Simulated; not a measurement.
**SiO2 (P3_121): Mg_i (void), q = +1**

Aim: the structure, spin and electronic states of Mg_i (void) in SiO2 (P3_121) with charge +1. The model is a cell of 72 host atoms with 1 Mg put in.

Calculated with an electronic-structure code; plane-wave PAW DFT, r2SCAN; relaxation and single points of a defect supercell at fixed charge in a uniform background.

## (1) Starting point

The cell holds 73 atoms: 24 Si, 48 O and 1 Mg. Cell: a = 9.842 Å, b = 9.842 Å, c = 10.833 Å, α = 90.0°, β = 90.0°, γ = 120.0°. It derives from SiO2 (space group P3_121). Nearest the centre at fractional (1.000, 0.173, 0.083): Mg73 at 0.00 Å, O54 at 2.26 Å, O6 at 2.26 Å, O59 at 2.27 Å, O7 at 2.27 Å, O13 at 2.39 Å, O44 at 2.39 Å, Si1 at 2.47 Å. The cell carries charge +1.

The host's dielectric constants go in as inputs: (2.49, 2.49, 2.52) for the electrons alone, (4.64, 4.64, 4.86) with the ions, computed on the host (DFPT, PBEsol, on the r2SCAN cell), and a cell off the functional's own equilibrium shifts the ionic part.

The cell's shortest repeat is 9.8 Å.

Spin is on, and the cell's moment is fixed at 1 μB.

## (2) Geometry, r2SCAN

Random displacements of about 0.05 Å break the site symmetry at the start, so that the relaxation can reach a distorted minimum if there is one. Forces are taken at one point at (¼, ¼, ¼). The cell holds 1 electron fewer than the neutral one, with a uniform background that keeps it neutral on the whole. The electron count is odd, so at least one spin is unpaired; this run locks the moment at 1 μB.

qp1_M1.relax/input.yaml

```yaml
crystal:
  lattice:
    - [9.84220413, 0.0, 0.0]
    - [-4.92110207, 8.52359881, 0.0]
    - [0.0, 0.0, 10.83306953]
  atoms:
    - { symbol: Si, position: [0.26551436, 0.26551436, 0.0] }
    - { symbol: Si, position: [0.0, 0.23448564, 0.33333333] }
    - { symbol: Si, position: [0.23448564, 0.0, 0.16666667] }
    - { symbol: O, position: [0.13451903, 0.2066065, 0.39229212] }
    - { symbol: O, position: [0.2933935, 0.42791253, 0.05895878] }
    - { symbol: O, position: [0.07208747, 0.36548097, 0.22562545] }
    - { symbol: O, position: [0.2066065, 0.13451903, 0.10770788] }
    - { symbol: O, position: [0.36548097, 0.07208747, 0.27437455] }
    - { symbol: O, position: [0.42791253, 0.2933935, 0.44104122] }
    - { symbol: Si, position: [0.26551436, 0.26551436, 0.5] }
    - { symbol: Si, position: [0.0, 0.23448564, 0.83333333] }
    - { symbol: Si, position: [0.23448564, 0.0, 0.66666667] }
    - { symbol: O, position: [0.13451903, 0.2066065, 0.89229212] }
    - { symbol: O, position: [0.2933935, 0.42791253, 0.55895878] }
    - { symbol: O, position: [0.07208747, 0.36548097, 0.72562545] }
    - { symbol: O, position: [0.2066065, 0.13451903, 0.60770788] }
    - { symbol: O, position: [0.36548097, 0.07208747, 0.77437455] }
    - { symbol: O, position: [0.42791253, 0.2933935, 0.94104122] }
    - { symbol: Si, position: [0.26551436, 0.76551436, 0.0] }
    - { symbol: Si, position: [0.0, 0.73448564, 0.33333333] }
    - { symbol: Si, position: [0.23448564, 0.5, 0.16666667] }
    - { symbol: O, position: [0.13451903, 0.7066065, 0.39229212] }
    - { symbol: O, position: [0.2933935, 0.92791253, 0.05895878] }
    - { symbol: O, position: [0.07208747, 0.86548097, 0.22562545] }
    - { symbol: O, position: [0.2066065, 0.63451903, 0.10770788] }
    - { symbol: O, position: [0.36548097, 0.57208747, 0.27437455] }
    - { symbol: O, position: [0.42791253, 0.7933935, 0.44104122] }
    - { symbol: Si, position: [0.26551436, 0.76551436, 0.5] }
    - { symbol: Si, position: [0.0, 0.73448564, 0.83333333] }
    - { symbol: Si, position: [0.23448564, 0.5, 0.66666667] }
    - { symbol: O, position: [0.13451903, 0.7066065, 0.89229212] }
    - { symbol: O, position: [0.2933935, 0.92791253, 0.55895878] }
    - { symbol: O, position: [0.07208747, 0.86548097, 0.72562545] }
    - { symbol: O, position: [0.2066065, 0.63451903, 0.60770788] }
    - { symbol: O, position: [0.36548097, 0.57208747, 0.77437455] }
    - { symbol: O, position: [0.42791253, 0.7933935, 0.94104122] }
    - { symbol: Si, position: [0.76551436, 0.26551436, 0.0] }
    - { symbol: Si, position: [0.5, 0.23448564, 0.33333333] }
    - { symbol: Si, position: [0.73448564, 0.0, 0.16666667] }
    - { symbol: O, position: [0.63451903, 0.2066065, 0.39229212] }
    - { symbol: O, position: [0.7933935, 0.42791253, 0.05895878] }
    - { symbol: O, position: [0.57208747, 0.36548097, 0.22562545] }
    - { symbol: O, position: [0.7066065, 0.13451903, 0.10770788] }
    - { symbol: O, position: [0.86548097, 0.07208747, 0.27437455] }
    - { symbol: O, position: [0.92791253, 0.2933935, 0.44104122] }
    - { symbol: Si, position: [0.76551436, 0.26551436, 0.5] }
    - { symbol: Si, position: [0.5, 0.23448564, 0.83333333] }
    - { symbol: Si, position: [0.73448564, 0.0, 0.66666667] }
    - { symbol: O, position: [0.63451903, 0.2066065, 0.89229212] }
    - { symbol: O, position: [0.7933935, 0.42791253, 0.55895878] }
    - { symbol: O, position: [0.57208747, 0.36548097, 0.72562545] }
    - { symbol: O, position: [0.7066065, 0.13451903, 0.60770788] }
    - { symbol: O, position: [0.86548097, 0.07208747, 0.77437455] }
    - { symbol: O, position: [0.92791253, 0.2933935, 0.94104122] }
    - { symbol: Si, position: [0.76551436, 0.76551436, 0.0] }
    - { symbol: Si, position: [0.5, 0.73448564, 0.33333333] }
    - { symbol: Si, position: [0.73448564, 0.5, 0.16666667] }
    - { symbol: O, position: [0.63451903, 0.7066065, 0.39229212] }
    - { symbol: O, position: [0.7933935, 0.92791253, 0.05895878] }
    - { symbol: O, position: [0.57208747, 0.86548097, 0.22562545] }
    - { symbol: O, position: [0.7066065, 0.63451903, 0.10770788] }
    - { symbol: O, position: [0.86548097, 0.57208747, 0.27437455] }
    - { symbol: O, position: [0.92791253, 0.7933935, 0.44104122] }
    - { symbol: Si, position: [0.76551436, 0.76551436, 0.5] }
    - { symbol: Si, position: [0.5, 0.73448564, 0.83333333] }
    - { symbol: Si, position: [0.73448564, 0.5, 0.66666667] }
    - { symbol: O, position: [0.63451903, 0.7066065, 0.89229212] }
    - { symbol: O, position: [0.7933935, 0.92791253, 0.55895878] }
    - { symbol: O, position: [0.57208747, 0.86548097, 0.72562545] }
    - { symbol: O, position: [0.7066065, 0.63451903, 0.60770788] }
    - { symbol: O, position: [0.86548097, 0.57208747, 0.77437455] }
    - { symbol: O, position: [0.92791253, 0.7933935, 0.94104122] }
    - { symbol: Mg, position: [1.0, 0.173454, 0.083333] }
  host:
    repeats: [2, 2, 2]
    atoms:
      - { symbol: Si, position: [0.53102872, 0.53102872, 0.0] }
      - { symbol: Si, position: [0.0, 0.46897128, 0.66666667] }
      # ... 7 more atoms of the perfect host
total_charge: 1
basis:
  ecutwfc: 500
  xc_grid: 2
hamiltonian:
  xc: r2scan
  pseudopotentials: { kind: paw, paw: { folder: soft_1 } }
kpoints:
  mp_grid: { grid: [1, 1, 1], shift: [0.25, 0.25, 0.25] }
magnetization:
  spin_polarized: true
  initial_magnetization: 1
  spin_locking: { lock_magnetization: hard }
scf:
  occupations: { method: fixed }
  max_iter: 100
output:
  forces: true
  charged_corrections:
    epsilon: [2.49, 2.49, 2.52]
    static_epsilon: [4.64, 4.64, 4.86]
    defect_position: [1.0, 0.173454, 0.083333]
relax:
  f_tol: 0.02
  max_steps: 80
  random_displacement: { amplitude: 0.05, seed: 257 }
checkpoint:
  write: "../qp1_M1.relax.run"
  compress: false
  write_wavefunctions: true
  write_every: 100000
```

Run with:

```
> dft run input.yaml --threads 4 --pin off --max-ram 15073MiB --backend cpu --events-out ev --progress --plain --runs-dir out
```

Numbers of over 12 decimals in the logs are rounded to 6 here.

Output:

```text
[... repeated set-up lines and file paths are left out, and long positions are rounded to six places ...]
Warning: This run holds its total moment fixed (magnetization.spin_locking.lock_magnetization: hard) and mixes its density by anderson or broyden (scf.mixing.algorithm, typed or taken by auto). [...]
Engine: dft, aarch64-unknown-linux-gnu
Pseudopotentials: kind: paw
Pseudopotential: Si, paw, valence charge 4, recommended cutoff 500 eV (meta_gga), soft_1/Si.paw
Pseudopotential: O, paw, valence charge 6, recommended cutoff 500 eV (meta_gga), soft_1/O.paw
Pseudopotential: Mg, paw, valence charge 10, recommended cutoff 500 eV (meta_gga), soft_1/Mg.paw
Functional definition: r2SCAN
  parameter k0 = 0.174
  parameter k1 = 0.065
  parameter a1 = 4.9479
  exchange = r2scan_x(k0 = k0, k1 = k1, a1 = a1)
  correlation = r2scan_c
Crystal: 73 atoms, lattice volume = 908.797 Å³
Basis set: ecut = 500 eV, 23025 PW (Γ), exchange–correlation on 144×144×160 points (8 copies of the dense FFT grid, shifted against one another)
Bands: 270, of which v1, the nominal top of the filled ones, is band 197 counted from 1 (196 counted from 0)
Symmetry: 1 space group operations
k-points: 1
Non-local potential: Si, projectors of the file, l = 0: 2, l = 1: 2, l = 2: 1
Non-local potential: O, projectors of the file, l = 0: 2, l = 1: 2, l = 2: 1
Non-local potential: Mg, projectors of the file, l = 0: 3, l = 1: 2, l = 2: 1
PAW form: soft (Blöchl's): semilocal exchange-correlation on the pseudo side does not see the compensation charge
PAW frozen core: Si, regenerated for the run's functional (the file was generated under x = pbe(κ = 0.804, μ = 0.219515), c = pbe(β = 0.066725))
PAW frozen core: O, regenerated for the run's functional (the file was generated under x = pbe(κ = 0.804, μ = 0.219515), c = pbe(β = 0.066725))
PAW frozen core: Mg, regenerated for the run's functional (the file was generated under x = pbe(κ = 0.804, μ = 0.219515), c = pbe(β = 0.066725))
PAW one-centre angular grid: Si, 302 points (default); XC on 160 Gauss nodes
PAW one-centre angular grid: O, 302 points (default); XC on 160 Gauss nodes
PAW one-centre angular grid: Mg, 302 points (default); XC on 224 Gauss nodes
Initial density: superposition of atomic densities (chi_scale 0.1, normalization cell, long waves kept (reshape's long-wave potential 0.59 eV rms))
Starting moments: Σ|m| = 1 μB on 73 of 73 sites
Initial wavefunctions: pseudopotential atomic-orbital guess
Functional: x = r2scan, c = r2scan; τ floored in thin density (d = 2e-4 eV/Å³)
SCF iter   1: F=—  HF=-44679.749708 eV  |F-HF|=—  |Δ(HF+E_count)|=         —  Δρ=6.68e-2 (↑6.65e-2 ↓6.68e-2)  dr2=1.48e2  dr2_τ=4.14e0  dr2_m=8.40e-2  M=1.000 μB ∫|m|=1.035 μB  β_m=1.20  ethr=3.10e-3  ⟨swp⟩=6.0  Hψ=1960  notcnv=0  defer=142
preconditioner: auto → Resta (q_TF=auto, 2.373 Å⁻¹)  ε∞=2.9  [insulator: Δε(μ)=1.960 eV  Ē_g=15.200 eV  n_scr=212 (ndim 8)  ℏωp=20.9 eV  f_vac=0.005  ε∞_Penn≈2.9]
spin=Collinear: Resta preconditioning applied to the charge; magnetization (m = ρ↑ − ρ↓) channel mixes plain (no charge-response kernel on spin).
SCF iter   2: F=—  HF=-44650.507438 eV  |F-HF|=—  |Δ(HF+E_count)|=    2.92e1  Δρ=3.35e-2 (↑3.35e-2 ↓3.35e-2)  dr2=4.03e1  dr2_τ=4.25e-1  dr2_m=2.70e-3  M=1.000 μB ∫|m|=1.097 μB  β_m=1.20  ethr=3.10e-3  ⟨swp⟩=3.0  Hψ=965  notcnv=0  defer=142  κ⁻¹=1.0e0(r=1)
SCF iter   3: F=—  HF=-44646.763842 eV  |F-HF|=—  |Δ(HF+E_count)|=    3.74e0  Δρ=1.66e-2 (↑1.66e-2 ↓1.65e-2)  dr2=5.68e0  dr2_τ=8.89e-2  dr2_m=1.85e-3  M=1.000 μB ∫|m|=1.085 μB  β_m=1.20  ethr=3.10e-3  ⟨swp⟩=3.0  Hψ=893  notcnv=0  defer=143  κ⁻¹=5.1e-2(r=2)
SCF iter   4: F=—  HF=-44647.233506 eV  |F-HF|=—  |Δ(HF+E_count)|=   4.70e-1  Δρ=1.01e-2 (↑1.00e-2 ↓1.01e-2)  dr2=1.74e0  dr2_τ=3.71e-2  dr2_m=1.60e-3  M=1.000 μB ∫|m|=1.076 μB  β_m=1.20  ethr=1.45e-3  ⟨swp⟩=2.5  Hψ=492  notcnv=0  defer=143  κ⁻¹=8.9e-3(r=3)
SCF iter   5: F=—  HF=-44647.491557 eV  |F-HF|=—  |Δ(HF+E_count)|=   2.58e-1  Δρ=1.59e-3 (↑1.48e-3 ↓1.59e-3)  dr2=8.40e-2  dr2_τ=1.18e-3  dr2_m=9.59e-4  M=1.000 μB ∫|m|=1.080 μB  β_m=1.20  ethr=4.42e-4  ⟨swp⟩=3.0  Hψ=783  notcnv=0  defer=143  κ⁻¹=2.6e-4(r=4)
SCF iter   6: F=—  HF=-44647.504078 eV  |F-HF|=—  |Δ(HF+E_count)|=   1.25e-2  Δρ=1.01e-3 (↑1.01e-3 ↓9.74e-4)  dr2=3.46e-2  dr2_τ=5.74e-4  dr2_m=1.90e-4  M=1.000 μB ∫|m|=1.070 μB  β_m=1.20  ethr=2.14e-5  ⟨swp⟩=2.0  Hψ=953  notcnv=0  defer=143  κ⁻¹=2.1e-4(r=5)
SCF iter   7: F=—  HF=-44647.519329 eV  |F-HF|=—  |Δ(HF+E_count)|=   1.53e-2  Δρ=5.19e-4 (↑5.19e-4 ↓3.84e-4)  dr2=5.84e-3  dr2_τ=9.82e-5  dr2_m=3.42e-4  M=1.000 μB ∫|m|=1.068 μB  β_m=1.20  ethr=8.79e-6  ⟨swp⟩=3.5  Hψ=806  notcnv=0  defer=143  κ⁻¹=2.8e-5(r=6)
SCF iter   8: F=—  HF=-44647.521102 eV  |F-HF|=—  |Δ(HF+E_count)|=   1.77e-3  Δρ=4.03e-4 (↑4.03e-4 ↓3.07e-4)  dr2=4.89e-3  dr2_τ=5.38e-5  dr2_m=1.01e-4  M=1.000 μB ∫|m|=1.068 μB  β_m=1.20  ethr=1.49e-6  ⟨swp⟩=2.5  Hψ=936  notcnv=0  defer=143  κ⁻¹=4.3e-6(r=7)
SCF iter   9: F=—  HF=-44647.521604 eV  |F-HF|=—  |Δ(HF+E_count)|=   5.02e-4  Δρ=2.11e-4 (↑1.98e-4 ↓2.11e-4)  dr2=1.40e-3  dr2_τ=2.13e-5  dr2_m=1.33e-5  M=1.000 μB ∫|m|=1.068 μB  β_m=1.20  ethr=1.24e-6  ⟨swp⟩=3.0  Hψ=800  notcnv=0  defer=143  κ⁻¹=3.2e-6(r=8)
SCF iter  10: F=—  HF=-44647.522368 eV  |F-HF|=—  |Δ(HF+E_count)|=   7.64e-4  Δρ=1.08e-4 (↑1.08e-4 ↓8.78e-5)  dr2=2.64e-4  dr2_τ=3.99e-6  dr2_m=1.02e-5  M=1.000 μB ∫|m|=1.067 μB  β_m=1.20  ethr=3.57e-7  ⟨swp⟩=2.0  Hψ=797  notcnv=0  defer=143  κ⁻¹=2.2e-6(r=8)
SCF iter  11: F=—  HF=-44647.522448 eV  |F-HF|=—  |Δ(HF+E_count)|=   7.98e-5  Δρ=6.03e-5 (↑6.03e-5 ↓5.21e-5)  dr2=9.93e-5  dr2_τ=1.35e-6  dr2_m=2.15e-6  M=1.000 μB ∫|m|=1.067 μB  β_m=1.20  ethr=6.71e-8  ⟨swp⟩=2.0  Hψ=796  notcnv=0  defer=143  κ⁻¹=9.3e-6(r=8)
SCF iter  12: F=—  HF=-44647.522504 eV  |F-HF|=—  |Δ(HF+E_count)|=   5.65e-5  Δρ=1.98e-5 (↑1.82e-5 ↓1.98e-5)  dr2=9.80e-6  dr2_τ=1.91e-7  dr2_m=1.44e-7  M=1.000 μB ∫|m|=1.067 μB  β_m=1.20  ethr=2.54e-9  ⟨swp⟩=3.0  Hψ=2003  notcnv=0  κ⁻¹=3.3e-6(r=8)
SCF iter  13: F=-44647.522515 eV  HF=-44647.522513 eV  |F-HF|=1.84e-6  |Δ(HF+E_count)|=   8.52e-6  Δρ=9.26e-6 (↑9.26e-6 ↓8.56e-6)  dr2=1.73e-6  dr2_τ=5.15e-8  dr2_m=3.04e-8  M=1.000 μB ∫|m|=1.067 μB  ethr=2.49e-9  ⟨swp⟩=3.5  Hψ=1335  notcnv=0
SCF 1 converged in 13 iterations: F = -44647.522515 eV  dr2 = 1.73e-6
  greatest PAW one-centre occupation: 1.000 electrons in one spin orbital (limit 2), on the Mg atom at site 72 (counted from 0), in its partial waves of l = 0
[...]
SCF iter   3: F=—  HF=-44652.676030 eV  |F-HF|=—  |Δ(HF+E_count)|=   2.13e-4  Δρ=1.55e-4 (↑1.52e-4 ↓1.55e-4)  dr2=5.51e-4  dr2_τ=1.10e-5  dr2_m=1.26e-6  M=1.000 μB ∫|m|=1.064 μB  β_m=1.20  ethr=6.97e-7  ⟨swp⟩=2.0  Hψ=797  notcnv=0  defer=143  κ⁻¹=8.7e-2(r=2)
SCF iter   4: F=—  HF=-44652.676119 eV  |F-HF|=—  |Δ(HF+E_count)|=   8.96e-5  Δρ=4.91e-5 (↑4.79e-5 ↓4.91e-5)  dr2=3.77e-5  dr2_τ=7.24e-7  dr2_m=2.84e-7  M=1.000 μB ∫|m|=1.064 μB  β_m=1.20  ethr=1.40e-7  ⟨swp⟩=2.0  Hψ=796  notcnv=0  defer=142  κ⁻¹=1.6e-3(r=3)
SCF iter   5: F=—  HF=-44652.676901 eV  |F-HF|=—  |Δ(HF+E_count)|=   7.82e-4  Δρ=2.49e-5 (↑2.49e-5 ↓2.46e-5)  dr2=9.46e-6  dr2_τ=2.18e-7  dr2_m=8.62e-8  M=1.000 μB ∫|m|=1.064 μB  β_m=1.20  ethr=9.58e-9  ⟨swp⟩=2.5  Hψ=796  notcnv=0  defer=138  κ⁻¹=4.9e-4(r=4)
SCF iter   6: F=—  HF=-44652.676905 eV  |F-HF|=—  |Δ(HF+E_count)|=   4.64e-6  Δρ=9.89e-6 (↑9.13e-6 ↓9.89e-6)  dr2=1.66e-6  dr2_τ=3.40e-8  dr2_m=3.27e-8  M=1.000 μB ∫|m|=1.064 μB  β_m=1.20  ethr=2.41e-9  ⟨swp⟩=2.0  Hψ=700  notcnv=0  defer=138  κ⁻¹=1.3e-4(r=5)
SCF iter   7: F=—  HF=-44652.676907 eV  |F-HF|=—  |Δ(HF+E_count)|=   1.07e-6  Δρ=3.68e-6 (↑3.68e-6 ↓3.28e-6)  dr2=2.82e-7  dr2_τ=6.20e-9  dr2_m=3.74e-9  M=1.000 μB ∫|m|=1.064 μB  β_m=1.20  ethr=4.21e-10  ⟨swp⟩=2.5  Hψ=795  notcnv=0  defer=138  κ⁻¹=2.0e-5(r=6)
SCF iter   8: F=—  HF=-44652.676907 eV  |F-HF|=—  |Δ(HF+E_count)|=   2.16e-7  Δρ=1.90e-6 (↑1.84e-6 ↓1.90e-6)  dr2=7.64e-8  dr2_τ=1.75e-9  dr2_m=6.17e-10  M=1.000 μB ∫|m|=1.064 μB  β_m=1.20  ethr=2.54e-11  ⟨swp⟩=4.5  Hψ=1568  notcnv=0  κ⁻¹=3.6e-6(r=7)
SCF iter   9: F=-44652.676907 eV  HF=-44652.676907 eV  |F-HF|=1.79e-8  |Δ(HF+E_count)|=   7.05e-8  Δρ=8.94e-7 (↑8.63e-7 ↓8.94e-7)  dr2=1.85e-8  dr2_τ=3.68e-10  dr2_m=1.62e-10  M=1.000 μB ∫|m|=1.064 μB  ethr=1.94e-11  ⟨swp⟩=3.5  Hψ=1335  notcnv=0
SCF 21 converged in 9 iterations: F = -44652.676907 eV  dr2 = 1.85e-8
relax step  21: F+E_penalty+E_count = -44652.67690682 eV  Δ(F+E_penalty+E_count) = -4.727e-4 eV  max|allowed force component| = 1.952e-2 eV/Å  Δτ_max = 0.0116 Å  (9 SCF iters, accepted)
NSCF: frozen V_eff on 1 k-points
the band table was solved once a step of the walk had ended and its energy, with any forces and stress, was formed, with the checks that follow a solve (2950 applications of the Hamiltonian). They found nothing against the state; [...]
iter 1 solved again at ethr=4.70e-12 eV; its pass at ethr=3.10e-3 eV (dr2=1.85e-8 eV) is discarded
SCF iter   1: F=—  HF=-44652.676907 eV  |F-HF|=—  |Δ(HF+E_count)|=         —  Δρ=8.95e-7 (↑8.63e-7 ↓8.95e-7)  dr2=1.85e-8  dr2_τ=3.68e-10  dr2_m=1.62e-10  M=1.000 μB ∫|m|=1.064 μB  β_m=1.20  ethr=4.70e-12  ⟨swp⟩=1.0  Hψ=1502  notcnv=0
SCF iter   2: F=-44652.676907 eV  HF=-44652.676907 eV  |F-HF|=1.16e-8  |Δ(HF+E_count)|=   8.22e-9  Δρ=6.31e-7 (↑6.31e-7 ↓6.26e-7)  dr2=1.07e-8  dr2_τ=1.83e-10  dr2_m=8.34e-12  M=1.000 μB ∫|m|=1.064 μB  ethr=4.69e-12  ⟨swp⟩=2.5  Hψ=942  notcnv=0
SCF 22 converged in 2 iterations: F = -44652.676907 eV  dr2 = 1.07e-8
NSCF: frozen V_eff on 1 k-points
the band table was solved once a step of the walk had ended and its energy, with any forces and stress, was formed, with the checks that follow a solve (1876 applications of the Hamiltonian). They found nothing against the state; [...]
SCF converged after 2 iterations
Stability not checked: this state was not tested for a lower state beside it, because the mixer in use, unlike msr1, does not test its closes by its own steps (another_mixer; see scf.mixing.algorithm and scf.lower_state_search)
Magnetization: 1.0000 μB (197.0000 up, 196.0000 down)
Absolute magnetization: 1.0625 μB (∫|ρ↑−ρ↓|, with the PAW one-centre terms)
Spin contamination: 0.0025 ħ² per cell (⟨S²⟩ above its minimum at these occupations)
Per-site moments (μB) at R_I (Å): [(-4.3540155494368724e-5, 0.653364), (-0.000701853, 0.666802), (0.000240842, 0.655918), [... 70 left out ...]
Free energy (F): -44652.676907 eV
Harris-Foulkes:  -44652.676907 eV  (|F-HF|=1.16e-8)
Internal energy: -44652.676907 eV  (E = F + TS)
E sigma→0 (E₀):  -44652.676907 eV
Fermi energy:    7.089902 (↑ 7.089902, ↓ 2.402674) eV
--- Per-component energies (eV) ---
  E_band       = -2235.761711
  E_kinetic    = 9465.769843
  E_local      = -25228.847433  (includes V_loc(G=0)·N_el)
  E_nonlocal   = 3184.039062
  E_hartree    = 9266.062536
  E_xc         = -4740.951418
  E_vxc        = -6250.795304  (∫ρ·V_xc dr)
  E_paw        = -20708.344358  (= ΣΔE_a)
  E_vpaw       = -2328.547443  (= ΣTr[D̂ρ^β])
  E_aug_tail   = 0.013525  (compensation charges beyond the density's cutoff)
  E_vtau       = 390.480904  (kinetic-family band-sum trace: ∫τ·v_τ [+ j·A + Jᵃ·Aᵃ] dr)
  E_ewald      = -15887.024888
  E_core_change = -3.393776  (= ΣΔE_core)
  E_smearing   = -0.000000  (= −TS)
  E_closure    = -0.000000  (closes the sum)
  E_deformation_potential = 12.117561  (in the stress; not in F)
  Σ components = -44652.676907   (vs F -44652.676907, Δ=0.00e0)
--- Forces (eV/Å), atoms counted from 1 ---
  atom   1  Si    -0.00565385     0.00695703    -0.00643145
  atom   2  Si    -0.00037256     0.00774049     0.00572516
  [... 2 atoms left out ...]
  atom   5  O      0.00673496    -0.01279391    -0.01130313
  atom   6  O      0.00091273    -0.01228720     0.00544625
  atom   7  O      0.00690607     0.01274819    -0.00623207
  [... 5 atoms left out ...]
  atom  13  O      0.01643798     0.00763954     0.00851664
  [... 25 atoms left out ...]
  atom  39  Si     0.00624557    -0.00662956    -0.00940493
  [... 4 atoms left out ...]
  atom  44  O      0.00319529     0.00955439    -0.00423922
  [... 9 atoms left out ...]
  atom  54  O      0.01374786    -0.00101240    -0.00768645
  [... 4 atoms left out ...]
  atom  59  O      0.00786409    -0.00143089    -0.01954660
  [... 13 atoms left out ...]
  atom  73  Mg    -0.00429005     0.00202989    -0.00279264
  max |Σ_I F_I| component: 1.74e-3 eV/Å
--- Charged-cell corrections in eV (Makov–Payne, q = +1.000 e, ε = [4.640, 4.640, 4.860]) ---
  F (periodic)     = -44652.676907  (uncorrected; the corrections below are reported, never added to it)
  E_corr1          = +0.447975  (monopole, q²α_M/2ε̄L, of the cell on which ε is isotropic)
  F Makov-Payne    = -44652.228932  (F + E_corr1; no measured alignment; for a localised charge, not one spread in a band: unchecked)
  no potential alignment in this run, which stands beside a crystal: run the host's input off dft write-host-input, and read the two finished runs by dft place-levels (neither reads a slab, a wire or a sheet, whose cell leaves a vacuum)
--- Band table (eV) ---
  k-point 0 ↑: bands = ["-73.3767", "-38.5269", "-38.4837", "-38.4652", [... 262 left out ...] "15.1294", "15.1844", "15.2526", "15.3022"]
  k-point 0 ↓: bands = ["-73.3417", "-38.4853", "-38.4374", "-38.3984", [... 262 left out ...] "15.1476", "15.1996", "15.2762", "15.3253"]
--- Relaxed structure (21 steps of the walk, 17 accepted, 0 SCFs on fresh bases) ---
  F+E_penalty+E_count = -44652.67690682 eV   max|allowed force component| = 1.952e-2 eV/Å
  atoms:
    - { symbol: Si, position: [0.282191, 0.278922, -0.000527] }
    - { symbol: Si, position: [-0.003571, 0.233524, 0.341164] }
    [... 2 atoms left out ...]
    - { symbol: O, position: [0.299921, 0.429481, 0.067859] }
    - { symbol: O, position: [0.070520, 0.360832, 0.229945] }
    - { symbol: O, position: [0.229186, 0.132009, 0.097594] }
    [... 5 atoms left out ...]
    - { symbol: O, position: [0.122564, 0.195795, 0.911774] }
    [... 25 atoms left out ...]
    - { symbol: Si, position: [0.740150, 0.006853, 0.170557] }
    [... 4 atoms left out ...]
    - { symbol: O, position: [0.838562, 0.074975, 0.301096] }
    [... 9 atoms left out ...]
    - { symbol: O, position: [0.929210, 0.300420, 0.937646] }
    [... 4 atoms left out ...]
    - { symbol: O, position: [0.756613, 0.898333, 0.052526] }
    [... 13 atoms left out ...]
    - { symbol: Mg, position: [0.995240, 0.014000, 0.052624] }
```

Run time: 15 min. Hardware: 4 threads of Arm Neoverse V2, shared host; peak memory 3.7 GiB; 59 min of CPU time.

(Continued in part 2 of 2.)

[Logs are printed without paths, hosts, clocks, repeated set-up lines and the standing remarks that a program may print on its own settings, such as how far it seeks lower states.]

[Hosts, paths, dates, database ids (printed as entryN), source tags and the programs' standing remarks are cut or masked in the printed files.]

[A defect's name tells the site on which it was built; relaxed atoms can leave that site.]

[For some hosts the program warned that the k-mesh of the response run may be too coarse for force constants and the static dielectric constant; such warnings are not shown here.]
